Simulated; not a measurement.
**LaCo2P2: parallel and opposed starts**

Does LaCo2P2 prefer parallel or opposed moments?

Main program and level: unnamed code; LDA; plane-wave spin-polarised DFT, collinear, default PAW files, self-consistent single point.

**What experiment says.**

“Co-existence of short- and long-range magnetic order in LaCo2P2” (2021, arxiv:2107.02560) quotes from earlier work for LaCo2P2, tetragonal ThCr2Si2-type (polycrystalline, earlier study): moment (ordered moment per Co, perpendicular to [001]) 0.44 ± 0.03 μB [Literature value from an earlier neutron study; in-plane direction not resolved by powder …].

In doubt: warnings of the run leave room for a lower electronic state (step 3), so energies may not be the lowest and differences between runs may mislead.

**1. The structure**

Symmetry: I4/mmm, No. 139, tetragonal system. The conventional cell has a = 3.800 Å, b = 3.800 Å, c = 11.014 Å, α = 90.00°, β = 90.00°, γ = 90.00°. Nearest to La lie 8 P at 3.15 Å and 8 Co at 3.35 Å. Co has 4 P at 2.20 Å and 4 Co at 2.69 Å and 4 La at 3.35 Å nearest. Nearest to P lie 4 Co at 2.20 Å and 4 La at 3.15 Å. Farther neighbours are not listed.

**2. Run 1 (ferro ++)**

The first start has every moment pointing the same way.

Input file input.yaml:

```yaml
crystal:
  lattice:
    - [-1.9001893235, 1.9001893235, 5.5070500327]
    - [1.9001893235, -1.9001893235, 5.5070500327]
    - [1.9001893235, 1.9001893235, -5.5070500327]
  atoms:
    - { symbol: La, position: [0.0, 0.0, 0.0] }
    - { symbol: Co, position: [0.75, 0.25, 0.5], spin: 2.0 }
    - { symbol: Co, position: [0.25, 0.75, 0.5], spin: 2.0 }
    - { symbol: P, position: [0.35034909, 0.35034909, 0.0] }
    - { symbol: P, position: [0.64965091, 0.64965091, 0.0] }
magnetization:
  spin_polarized: true
kpoints:
  mp_grid: { grid: [14, 14, 14] }
hamiltonian:
  xc: lda
scf:
  occupations: { method: fermi_dirac, width: 0.1 }
  lower_state_search: "off"
checkpoint:
  write: ground.run
  compress: false
  write_wavefunctions: false
  write_every: 100000
```

Launch:

```bash
$ dft run input.yaml --threads 4 --pin off --max-ram 8192MiB --backend cpu --events-out ev --progress --plain --runs-dir out
```

Numbers of over 12 decimals in the logs are rounded to 6 here.

The program printed:

```text
basis.fft_grid_basis auto: the FFT boxes are laid along the combinations [[1, 0, 1], [0, 1, 1], [0, 0, 1]] of the cell's own vectors, 3.800, 3.800 and 6.128 Å long. The dense box has 27×27×45 points. Along the cell's own vectors, as sized, it would have 45×45×45, 2.78 times as many. Of the 16 symmetry operations that the crystal satisfies within crystal.symmetry.tolerance (time reversal apart; of a slab, those that k [...]
Engine: dft, aarch64-unknown-linux-gnu
Pseudopotentials: kind: paw
Pseudopotential: La, paw, valence charge 11, recommended cutoff 420 eV (normal), La.paw
Pseudopotential: Co, paw, valence charge 17, recommended cutoff 420 eV (normal), Co.paw
Pseudopotential: P, paw, valence charge 5, recommended cutoff 420 eV (normal), P.paw
Functional definition: SPW92
  exchange = slater_x
  correlation = pw_c
Crystal: 5 atoms, lattice volume = 79.538 Å³
Basis set: ecut = 420 eV, 1567 PW (Γ), FFT grids on a1+a3, a2+a3, a3
Bands: 36, of which v1, the nominal top of the filled ones, is band 28 counted from 1 (27 counted from 0)
Symmetry: 16 space group operations
Space group: I4/mmm (ITA 139), of the structure as read, at distance tolerance 4.3e-5 Å
Magnetic group: BNS 139.531 (UNI 1191), of the structure as read, at distance tolerance 4.3e-5 Å
k-points: 244 of 2744
Non-local potential: La, projectors of the file, l = 0: 3, l = 1: 2, l = 2: 2, l = 3: 3
Non-local potential: Co, projectors of the file, l = 0: 3, l = 1: 2, l = 2: 3, l = 3: 1
Non-local potential: P, projectors of the file, l = 0: 2, l = 1: 2, l = 2: 2
PAW form: soft (Blöchl's): semilocal exchange-correlation on the pseudo side does not see the compensation charge
PAW frozen core: La, regenerated for the run's functional, and the local potential with it (the file was generated under x = pbe(κ = 0.804, μ = 0.219515), c = pbe(β = 0.066725))
PAW frozen core: Co, regenerated for the run's functional, and the local potential with it (the file was generated under x = pbe(κ = 0.804, μ = 0.219515), c = pbe(β = 0.066725))
PAW frozen core: P, regenerated for the run's functional, and the local potential with it (the file was generated under x = pbe(κ = 0.804, μ = 0.219515), c = pbe(β = 0.066725))
PAW one-centre angular grid: La, 590 points (default); XC on 64 Gauss nodes
PAW one-centre angular grid: Co, 590 points (default); XC on 64 Gauss nodes
PAW one-centre angular grid: P, 110 points (default); XC on 64 Gauss nodes
Initial density: superposition of atomic densities (chi_scale 0.1, normalization cell, long waves kept (reshape's long-wave potential 0.01 eV rms))
Starting moments: Σ|m| = 4 μB on 2 of 5 sites
Initial wavefunctions: pseudopotential atomic-orbital guess
Functional: x = slater, c = lda
SCF iter   1: F=—  HF=-17660.624933 eV  |F-HF|=—  |Δ(HF+E_count)|=         —  Δρ=1.43e-1 (↑1.43e-1 ↓7.28e-2)  dr2=3.30e1  dr2_m=1.12e0  M=2.463 μB ∫|m|=2.902 μB  β_m=0.30  ethr=3.10e-3  ⟨swp⟩=5.4  Hψ=68768  notcnv=0
preconditioner: auto → Kerker (q_TF=auto, 2.566 Å⁻¹)  [metal: Δε(μ)=0.001 eV  Ē_g=7.145 eV  σ=0.100 eV  W_gap=0.00  n_scr=24 (ndim 8)  ℏωp=25.3 eV  f_vac=0.000  D(μ)=7.20/eV (n_scr^D=86)]
spin=Collinear: Kerker preconditioning applied to the charge; magnetization (m = ρ↑ − ρ↓) channel mixes plain (no charge-response kernel on spin).
SCF iter   2: F=—  HF=-17659.947890 eV  |F-HF|=—  |Δ(HF+E_count)|=   6.77e-1  Δρ=1.33e-1 (↑2.19e-2 ↓1.33e-1)  dr2=1.25e1  dr2_m=2.83e0  M=1.681 μB ∫|m|=1.809 μB  β_m=0.30  ethr=3.10e-3  ⟨swp⟩=3.9  Hψ=47701  notcnv=0  defer=2
SCF iter   3: F=—  HF=-17658.911904 eV  |F-HF|=—  |Δ(HF+E_count)|=    1.04e0  Δρ=4.38e-2 (↑3.84e-2 ↓4.38e-2)  dr2=2.25e-1  dr2_m=1.17e0  M=1.682 μB ∫|m|=1.899 μB  β_m=0.30  ethr=3.10e-3  ⟨swp⟩=3.3  Hψ=36741  notcnv=0  defer=320
SCF iter   4: F=—  HF=-17658.981264 eV  |F-HF|=—  |Δ(HF+E_count)|=   6.94e-2  Δρ=3.52e-2 (↑3.32e-2 ↓3.52e-2)  dr2=1.13e-1  dr2_m=8.19e-1  M=1.554 μB ∫|m|=1.759 μB  β_m=0.30  ethr=4.09e-4  ⟨swp⟩=2.6  Hψ=28831  notcnv=0  defer=26
SCF iter   5: F=—  HF=-17659.063282 eV  |F-HF|=—  |Δ(HF+E_count)|=   8.20e-2  Δρ=3.23e-2 (↑2.34e-2 ↓3.23e-2)  dr2=6.83e-2  dr2_m=5.61e-1  M=1.472 μB ∫|m|=1.648 μB  β_m=0.30  ethr=2.06e-4  ⟨swp⟩=2.8  Hψ=36640  notcnv=0  defer=23
SCF iter   6: F=—  HF=-17659.080923 eV  |F-HF|=—  |Δ(HF+E_count)|=   1.76e-2  Δρ=2.59e-2 (↑2.08e-2 ↓2.59e-2)  dr2=2.41e-2  dr2_m=3.95e-1  M=1.381 μB ∫|m|=1.548 μB  β_m=0.30  ethr=1.24e-4  ⟨swp⟩=2.1  Hψ=25396  notcnv=0  defer=19
SCF iter   7: F=—  HF=-17659.101618 eV  |F-HF|=—  |Δ(HF+E_count)|=   2.07e-2  Δρ=2.29e-2 (↑2.29e-2 ↓1.62e-2)  dr2=3.10e-2  dr2_m=2.77e-1  M=1.303 μB ∫|m|=1.469 μB  β_m=0.30  ethr=4.38e-5  ⟨swp⟩=2.1  Hψ=29084  notcnv=0  defer=13
SCF iter   8: F=—  HF=-17659.120217 eV  |F-HF|=—  |Δ(HF+E_count)|=   1.86e-2  Δρ=1.89e-2 (↑1.89e-2 ↓1.42e-2)  dr2=1.55e-2  dr2_m=1.99e-1  M=1.241 μB ∫|m|=1.394 μB  β_m=0.30  ethr=4.38e-5  ⟨swp⟩=1.5  Hψ=20914  notcnv=0  defer=11
Mixer restart at iter 8: flushing history
spin-set hold released at iteration 8 (site moments contracting): the magnetisation degrees of freedom join the quasi-Newton model from the next iteration; the mixer history was flushed
SCF iter   9: F=—  HF=-17659.131989 eV  |F-HF|=—  |Δ(HF+E_count)|=   1.18e-2  Δρ=1.41e-2 (↑1.41e-2 ↓1.39e-2)  dr2=4.10e-4  dr2_m=1.43e-1  M=1.191 μB ∫|m|=1.330 μB  β_m=0.54  ethr=2.82e-5  ⟨swp⟩=1.5  Hψ=20867  notcnv=0  defer=5
SCF iter  10: F=—  HF=-17659.201925 eV  |F-HF|=—  |Δ(HF+E_count)|=   6.99e-2  Δρ=2.15e-2 (↑2.15e-2 ↓8.23e-3)  dr2=5.45e-1  dr2_m=3.32e-2  M=0.979 μB ∫|m|=1.093 μB  β_m=0.65  ethr=7.46e-7  ⟨swp⟩=3.6  Hψ=53027  notcnv=0
SCF iter  11: F=—  HF=-17659.166105 eV  |F-HF|=—  |Δ(HF+E_count)|=   3.58e-2  Δρ=6.02e-3 (↑2.77e-3 ↓6.02e-3)  dr2=4.67e-2  dr2_m=2.55e-3  M=0.856 μB ∫|m|=0.920 μB  β_m=0.82  ethr=7.46e-7  ⟨swp⟩=3.7  Hψ=54432  notcnv=0
SCF iter  12: F=—  HF=-17659.165924 eV  |F-HF|=—  |Δ(HF+E_count)|=   1.81e-4  Δρ=3.76e-3 (↑2.08e-3 ↓3.76e-3)  dr2=2.16e-2  dr2_m=6.82e-4  M=0.807 μB ∫|m|=0.862 μB  β_m=0.91  ethr=7.46e-7  ⟨swp⟩=2.0  Hψ=32456  notcnv=0
SCF iter  13: F=—  HF=-17659.164708 eV  |F-HF|=—  |Δ(HF+E_count)|=   1.22e-3  Δρ=8.78e-4 (↑8.78e-4 ↓3.77e-4)  dr2=8.73e-4  dr2_m=8.85e-5  M=0.763 μB ∫|m|=0.814 μB  β_m=0.96  ethr=7.46e-7  ⟨swp⟩=2.7  Hψ=33747  notcnv=0
SCF iter  14: F=—  HF=-17659.164758 eV  |F-HF|=—  |Δ(HF+E_count)|=   4.93e-5  Δρ=6.83e-4 (↑6.83e-4 ↓3.40e-4)  dr2=6.64e-4  dr2_m=2.40e-5  M=0.748 μB ∫|m|=0.797 μB  β_m=0.86  ethr=7.46e-7  ⟨swp⟩=1.7  Hψ=18990  notcnv=0
SCF iter  15: F=—  HF=-17659.164718 eV  |F-HF|=—  |Δ(HF+E_count)|=   4.02e-5  Δρ=1.57e-4 (↑4.96e-5 ↓1.57e-4)  dr2=7.44e-6  dr2_m=7.48e-6  M=0.737 μB ∫|m|=0.786 μB  β_m=0.93  ethr=7.46e-7  ⟨swp⟩=2.0  Hψ=22526  notcnv=0
SCF iter  16: F=—  HF=-17659.164726 eV  |F-HF|=—  |Δ(HF+E_count)|=   8.41e-6  Δρ=7.28e-5 (↑1.81e-5 ↓7.28e-5)  dr2=2.26e-6  dr2_m=1.42e-6  M=0.732 μB ∫|m|=0.780 μB  β_m=0.96  ethr=1.35e-8  ⟨swp⟩=2.0  Hψ=29881  notcnv=0
iter 17 did not close the SCF: its close was put off for a magnetic moment that had not settled (scf_convergence_deferred on its scf_iter line)
SCF iter  17: F=-17659.164727 eV  HF=-17659.164727 eV  |F-HF|=4.67e-8  |Δ(HF+E_count)|=   8.28e-7  Δρ=9.33e-6 (↑2.94e-6 ↓9.33e-6)  dr2=5.71e-8  dr2_m=2.37e-8  M=0.728 μB ∫|m|=0.775 μB  β_m=0.98  ethr=1.82e-10  ⟨swp⟩=2.7  Hψ=54658  notcnv=0
SCF iter  18: F=-17659.164727 eV  HF=-17659.164727 eV  |F-HF|=7.26e-9  |Δ(HF+E_count)|=   1.38e-8  Δρ=2.29e-6 (↑2.29e-6 ↓9.25e-7)  dr2=8.26e-9  dr2_m=4.48e-10  M=0.727 μB ∫|m|=0.775 μB  ethr=1.04e-10  ⟨swp⟩=1.4  Hψ=44559  notcnv=0
SCF 1 converged in 18 iterations: F = -17659.164727 eV  dr2 = 8.26e-9
  greatest PAW one-centre occupation: 1.002 electrons in one spin orbital (limit 2), on the Co atom at site 2 (counted from 0), in its partial waves of l = 1
SCF converged after 18 iterations
Magnetization: 0.7273 μB (27.8636 up, 27.1364 down)
Absolute magnetization: 0.7758 μB (∫|ρ↑−ρ↓|, with the PAW one-centre terms)
Spin contamination: 0.0260 ħ² per cell (⟨S²⟩ above its minimum at these occupations)
Per-site moments (μB) at R_I (Å): [(0.0097995, 1.300405), (0.341427, 0.906779), (0.341427, 0.906779), (0.00521101, 0.906779), (0.00521101, 0.906779)]
Free energy (F): -17659.164727 eV
Harris-Foulkes:  -17659.164727 eV  (|F-HF|=7.26e-9)
Internal energy: -17659.020988 eV  (E = F + TS)
E sigma→0 (E₀):  -17659.092857 eV
Entropy (-TS):   -0.143739 eV (-28.748 meV/atom)
Fermi energy:    14.096789 eV
--- Per-component energies (eV) ---
  E_band       = -582.335173
  E_kinetic    = 1254.212925
  E_local      = -9162.315664  (includes V_loc(G=0)·N_el)
  E_nonlocal   = 1092.210792
  E_hartree    = 3994.281044
  E_xc         = -581.161790
  E_vxc        = -685.265974  (∫ρ·V_xc dr)
  E_paw        = -9233.303387  (= ΣΔE_a)
  E_vpaw       = -1069.728925  (= ΣTr[D̂ρ^β])
  E_aug_tail   = 0.000094  (compensation charges beyond the density's cutoff)
  E_ewald      = -5024.338922
  E_core_change = 1.393921  (= ΣΔE_core)
  E_smearing   = -0.143739  (= −TS)
  E_closure    = -0.000000  (closes the sum)
  Σ components = -17659.164727   (vs F -17659.164727, Δ=0.00e0)
```

The job ended after 39 s (4 threads of Arm Neoverse V1, shared host; peak memory 1.1 GiB).

Reading the cycles: dr2 is the Hartree energy of the density residual (eV), the measure of convergence; HF is the Harris–Foulkes estimate of the energy, which meets the free energy F at convergence.

Site moment by atom:

| atom | site moment (μB) |
| --- | --- |
| La1 | 0.010 |
| Co2 | 0.341 |
| Co3 | 0.341 |
| P4 | 0.005 |
| P5 | 0.005 |

The run ends ferromagnetic, with moments up to 0.341 μB.

**3. Start 2: antiferro +−**

Opposed moments come next; the k mesh has the same density, so that energies compare.

Edit input.yaml of step 2 so:

```diff
@@ -8,3 +8,3 @@
     - { symbol: Co, position: [0.75, 0.25, 0.5], spin: 2.0 }
-    - { symbol: Co, position: [0.25, 0.75, 0.5], spin: 2.0 }
+    - { symbol: Co, position: [0.25, 0.75, 0.5], spin: -2.0 }
     - { symbol: P, position: [0.35034909, 0.35034909, 0.0] }
```

The program printed:

```text
[...]
Crystal: 5 atoms, lattice volume = 79.538 Å³
Basis set: ecut = 420 eV, 1567 PW (Γ), FFT grids on a1+a3, a2+a3, a3
Bands: 36, of which v1, the nominal top of the filled ones, is band 28 counted from 1 (27 counted from 0)
Symmetry: 8 space group operations
[...]
k-points: 244 of 2744 (time reversal used)
[...]
Starting moments: Σ|m| = 4 μB on 2 of 5 sites
Starting magnetic order: antiferromagnet; an inversion exchanges its spin sublattices: spin-degenerate at every k-point
[...]
SCF iter   1: F=—  HF=-17660.847851 eV  |F-HF|=—  |Δ(HF+E_count)|=         —  Δρ=1.20e-1 (↑1.20e-1 ↓1.20e-1)  dr2=3.72e1  dr2_m=1.29e0  M=-0.000 μB ∫|m|=2.754 μB  β_m=0.30  ethr=3.10e-3  ⟨swp⟩=5.6  Hψ=68941  notcnv=0
[...]
SCF iter  25: F=-17659.159873 eV  HF=-17659.159873 eV  |F-HF|=7.28e-11  |Δ(HF+E_count)|=   2.15e-9  Δρ=2.66e-7 (↑2.66e-7 ↓1.57e-7)  dr2=8.31e-11  dr2_m=5.67e-12  M=-0.000 μB ∫|m|=0.000 μB  ethr=7.94e-11  ⟨swp⟩=1.2  Hψ=37872  notcnv=0
WARN: the starting moments were not kept: the SCF closed with an absolute magnetisation of 1.1e-5 μB, where they sum to 4 μB in size (2 sites). That is at most 0.1 of that sum. Measured as dr2_m measures the in/out step, that magnetisation stands 1.5e-10 eV from none, at or under the dr2_threshold of 1.0e-7 eV: it is no larger than a step whose dr2_m would equal this threshold. The system may hold no moment; this SCF [...]
The SCF converged. Along the directions that its mixing steps explored, a Ritz value of the dielectric operator 1 − χ₀K read negative at each of the last 4 readings (its real part and the size of its imaginary part sum to between -0.12 and -0.12).
SCF 1 converged in 25 iterations: F = -17659.159873 eV  dr2 = 8.31e-11
[...]
No search for a lower state was made along the close's negative reading: the deck asks for none (scf.lower_state_search: off) (following: asked_to_warn; scf.lower_state_search in the input reference).
SCF converged after 25 iterations
Magnetization: -0.0000 μB (27.5000 up, 27.5000 down)
Absolute magnetization: 0.0000 μB (∫|ρ↑−ρ↓|, with the PAW one-centre terms)
[...]
Per-site moments (μB) at R_I (Å): [(-1.4769976238879865e-7, 1.300405), (-5.869698216566938e-6, 0.906779), (-4.402816946716133e-6, 0.906779), (2.0016629173800044e-8, 0.906779), (2.0016629302491027e-8, 0.906779)]
Free energy (F): -17659.159873 eV
[...]
Internal energy: -17658.989057 eV  (E = F + TS)
E sigma→0 (E₀):  -17659.074465 eV
Entropy (-TS):   -0.170816 eV (-34.163 meV/atom)
Fermi energy:    14.106457 eV
[...]
```

Run time: 93 s. Hardware: 4 threads; peak memory 1.2 GiB.

The site moment vanishes on all atoms.

The run ends non-magnetic by the rule used here (no moment over 0.15 μB; the largest is 0.000), 0.971 meV an atom above the first run in free energy.

**4. Start 3: antiferro q=(0,0,1/2) +−−+**

Wavevectors q are in fractions of the reciprocal vectors of the first cell as typed.

This order needs a doubled cell of 10 atoms.

input.yaml, the sections that differ from step 3:

```yaml
crystal:
  lattice:
    - [-1.9001893235, 1.9001893235, 5.5070500327]
    - [1.9001893235, -1.9001893235, 5.5070500327]
    - [3.800378647, 3.800378647, -11.0141000654]
  atoms:
    - { symbol: La, position: [0.0, 0.0, 0.0] }
    - { symbol: La, position: [0.0, 0.0, 0.5] }
    - { symbol: Co, position: [0.75, 0.25, 0.25], spin: 2.0 }
    - { symbol: Co, position: [0.75, 0.25, 0.75], spin: -2.0 }
    - { symbol: Co, position: [0.25, 0.75, 0.25], spin: -2.0 }
    - { symbol: Co, position: [0.25, 0.75, 0.75], spin: 2.0 }
    - { symbol: P, position: [0.35034909, 0.35034909, 0.0] }
    - { symbol: P, position: [0.35034909, 0.35034909, 0.5] }
    - { symbol: P, position: [0.64965091, 0.64965091, 0.0] }
    - { symbol: P, position: [0.64965091, 0.64965091, 0.5] }
kpoints:
  mp_grid: { grid: [14, 14, 7] }
# magnetization, hamiltonian, scf, checkpoint: as in step 3
```

The program printed:

```text
[...]
Crystal: 10 atoms, lattice volume = 159.075 Å³
Basis set: ecut = 420 eV, 3111 PW (Γ), FFT grids on a1+a2+a3, a2, −a1+a2
Bands: 71, of which v1, the nominal top of the filled ones, is band 55 counted from 1 (54 counted from 0)
[... 1 set-up line as in the run before ...]
[...]
k-points: 228 of 1372
[...]
Starting moments: Σ|m| = 8 μB on 4 of 10 sites
[...]
Free energy (F): -35318.319744 eV
[...]
Internal energy: -35317.978111 eV  (E = F + TS)
E sigma→0 (E₀):  -35318.148927 eV
Entropy (-TS):   -0.341632 eV (-34.163 meV/atom)
Fermi energy:    14.106454 eV
[...]
[key lines of the parts left out:]
SCF converged after 22 iterations
Magnetization: 0.0000 μB (55.0000 up, 55.0000 down)
```

Wall time 1.9 min (4 threads); peak memory 2.7 GiB.

The site moment vanishes on all atoms.

The run ends non-magnetic by the rule used here (no moment over 0.15 μB; the largest is 0.000), 0.971 meV an atom above the first run in free energy.

**5. Run 4 (antiferro q=(0,0,1/2) +−+−)**

The density is converged from the given moments; the state reached depends on that start.

The cell is doubled to 10 atoms to hold this order.

Edit input.yaml of step 4 so:

```diff
@@ -10,4 +10,4 @@
     - { symbol: Co, position: [0.75, 0.25, 0.75], spin: -2.0 }
-    - { symbol: Co, position: [0.25, 0.75, 0.25], spin: -2.0 }
-    - { symbol: Co, position: [0.25, 0.75, 0.75], spin: 2.0 }
+    - { symbol: Co, position: [0.25, 0.75, 0.25], spin: 2.0 }
+    - { symbol: Co, position: [0.25, 0.75, 0.75], spin: -2.0 }
     - { symbol: P, position: [0.35034909, 0.35034909, 0.0] }
```

The program printed:

```text
[...]
Crystal: 10 atoms, lattice volume = 159.075 Å³
Basis set: ecut = 420 eV, 3111 PW (Γ), FFT grids on a1+a2+a3, a2, −a1+a2
Bands: 71, of which v1, the nominal top of the filled ones, is band 55 counted from 1 (54 counted from 0)
[... 1 set-up line as in the run before ...]
[...]
k-points: 228 of 1372
[...]
Starting moments: Σ|m| = 8 μB on 4 of 10 sites
[...]
Free energy (F): -35318.319744 eV
[...]
Internal energy: -35317.978111 eV  (E = F + TS)
E sigma→0 (E₀):  -35318.148927 eV
Entropy (-TS):   -0.341632 eV (-34.163 meV/atom)
Fermi energy:    14.106459 eV
[...]
[key lines of the parts left out:]
SCF converged after 22 iterations
Magnetization: 0.0000 μB (55.0000 up, 55.0000 down)
```

Run time: 1.9 min. Hardware: 4 threads; peak memory 2.7 GiB; 7.5 min of CPU time.

The run ends non-magnetic by the rule used here (no moment over 0.15 μB; the largest is 0.000), 0.971 meV an atom above the first run in free energy.

**6. Energies of the orders**

Lowest of the starts tried; no proof of the ground state; «order kept» is no where a typed moment turned over or fell under 0.15 μB. Ranking, by row:

| typed order | final state | order kept | energy over the lowest (meV an atom) | energy (meV a magnetic atom) | largest moment (μB) | net moment (μB a cell) | atoms |
| --- | --- | --- | --- | --- | --- | --- | --- |
| ferro ++ | ferromagnetic | yes | 0 | 0 | 0.341 | 0.727 | 5 |
| antiferro +- | non-magnetic | no | 0.971 | 2.427 | 0 | 0 | 5 |
| antiferro q=(0,0,1/2) +--+ | non-magnetic | no | 0.971 | 2.428 | 0 | 0 | 10 |
| antiferro q=(0,0,1/2) +-+- | non-magnetic | no | 0.971 | 2.428 | 0 | 0 | 10 |

**7. What came out**

```yaml
lowest_state_found: ferromagnetic (typed ferro ++)
largest_site_moment_in_that_state: 0.341 μB
net_moment_a_cell_in_that_state: 0.73 μB
next_state: non-magnetic, 2.43 meV a magnetic atom higher
```

**Reading.** Of the runs that finished, the ferromagnetic state from the start «ferro ++» lies lowest, with moments up to 0.341 μB, 2.4 meV a magnetic atom below the next, a non-magnetic state. That difference is the free energy gained by forming the moments at this smearing; at zero width it is larger. 3 of 4 starts lost or turned typed moments, so their energies belong to the state reached, not the one typed. These are free energies at a smearing of 0.1 eV; extrapolated to zero width the step to the next state is 9.20 meV a magnetic atom.

What this leaves open: Only free energies at a smearing of 0.1 eV are compared; with states at the Fermi level the differences shift at zero width. Only 2 distinct end states were reached, which is no proof of the ground state: further patterns and wavevectors are not in the ranking. Computed site moments are spin alone, inside a sphere; measured ones hold the orbital part as well. The cell is a computed entry of a database, at its computed volume; whether it is the phase that this substance takes at low temperature was not checked, so the results belong to this structure alone. The program's own search for lower states was off in the run that this rests on.

Comparison with the measured values:

| quantity | measured | LDA |
| --- | --- | --- |
| moment (Co) (μB) | 0.44 | 0.34 (-22.4 %) |

Measured values from arxiv:2107.02560 (2021).

Verdict: The moment is off by -22.4 %. No cell relaxation is part of this session.

[Logs and program files are shortened in this print: banners, set-up blocks, solver, clock and traceback lines can be left out without a mark of their own.]

[Logs are printed without paths, hosts, clocks, repeated set-up lines and the standing remarks that a program may print on its own settings, such as how far it seeks lower states.]

[Hosts, paths, dates, database ids (printed as entryN), source tags and the programs' standing remarks are cut or masked in the printed files.]

[Where a cell is said to come from a database of computed structures, the database is the Materials Project.]
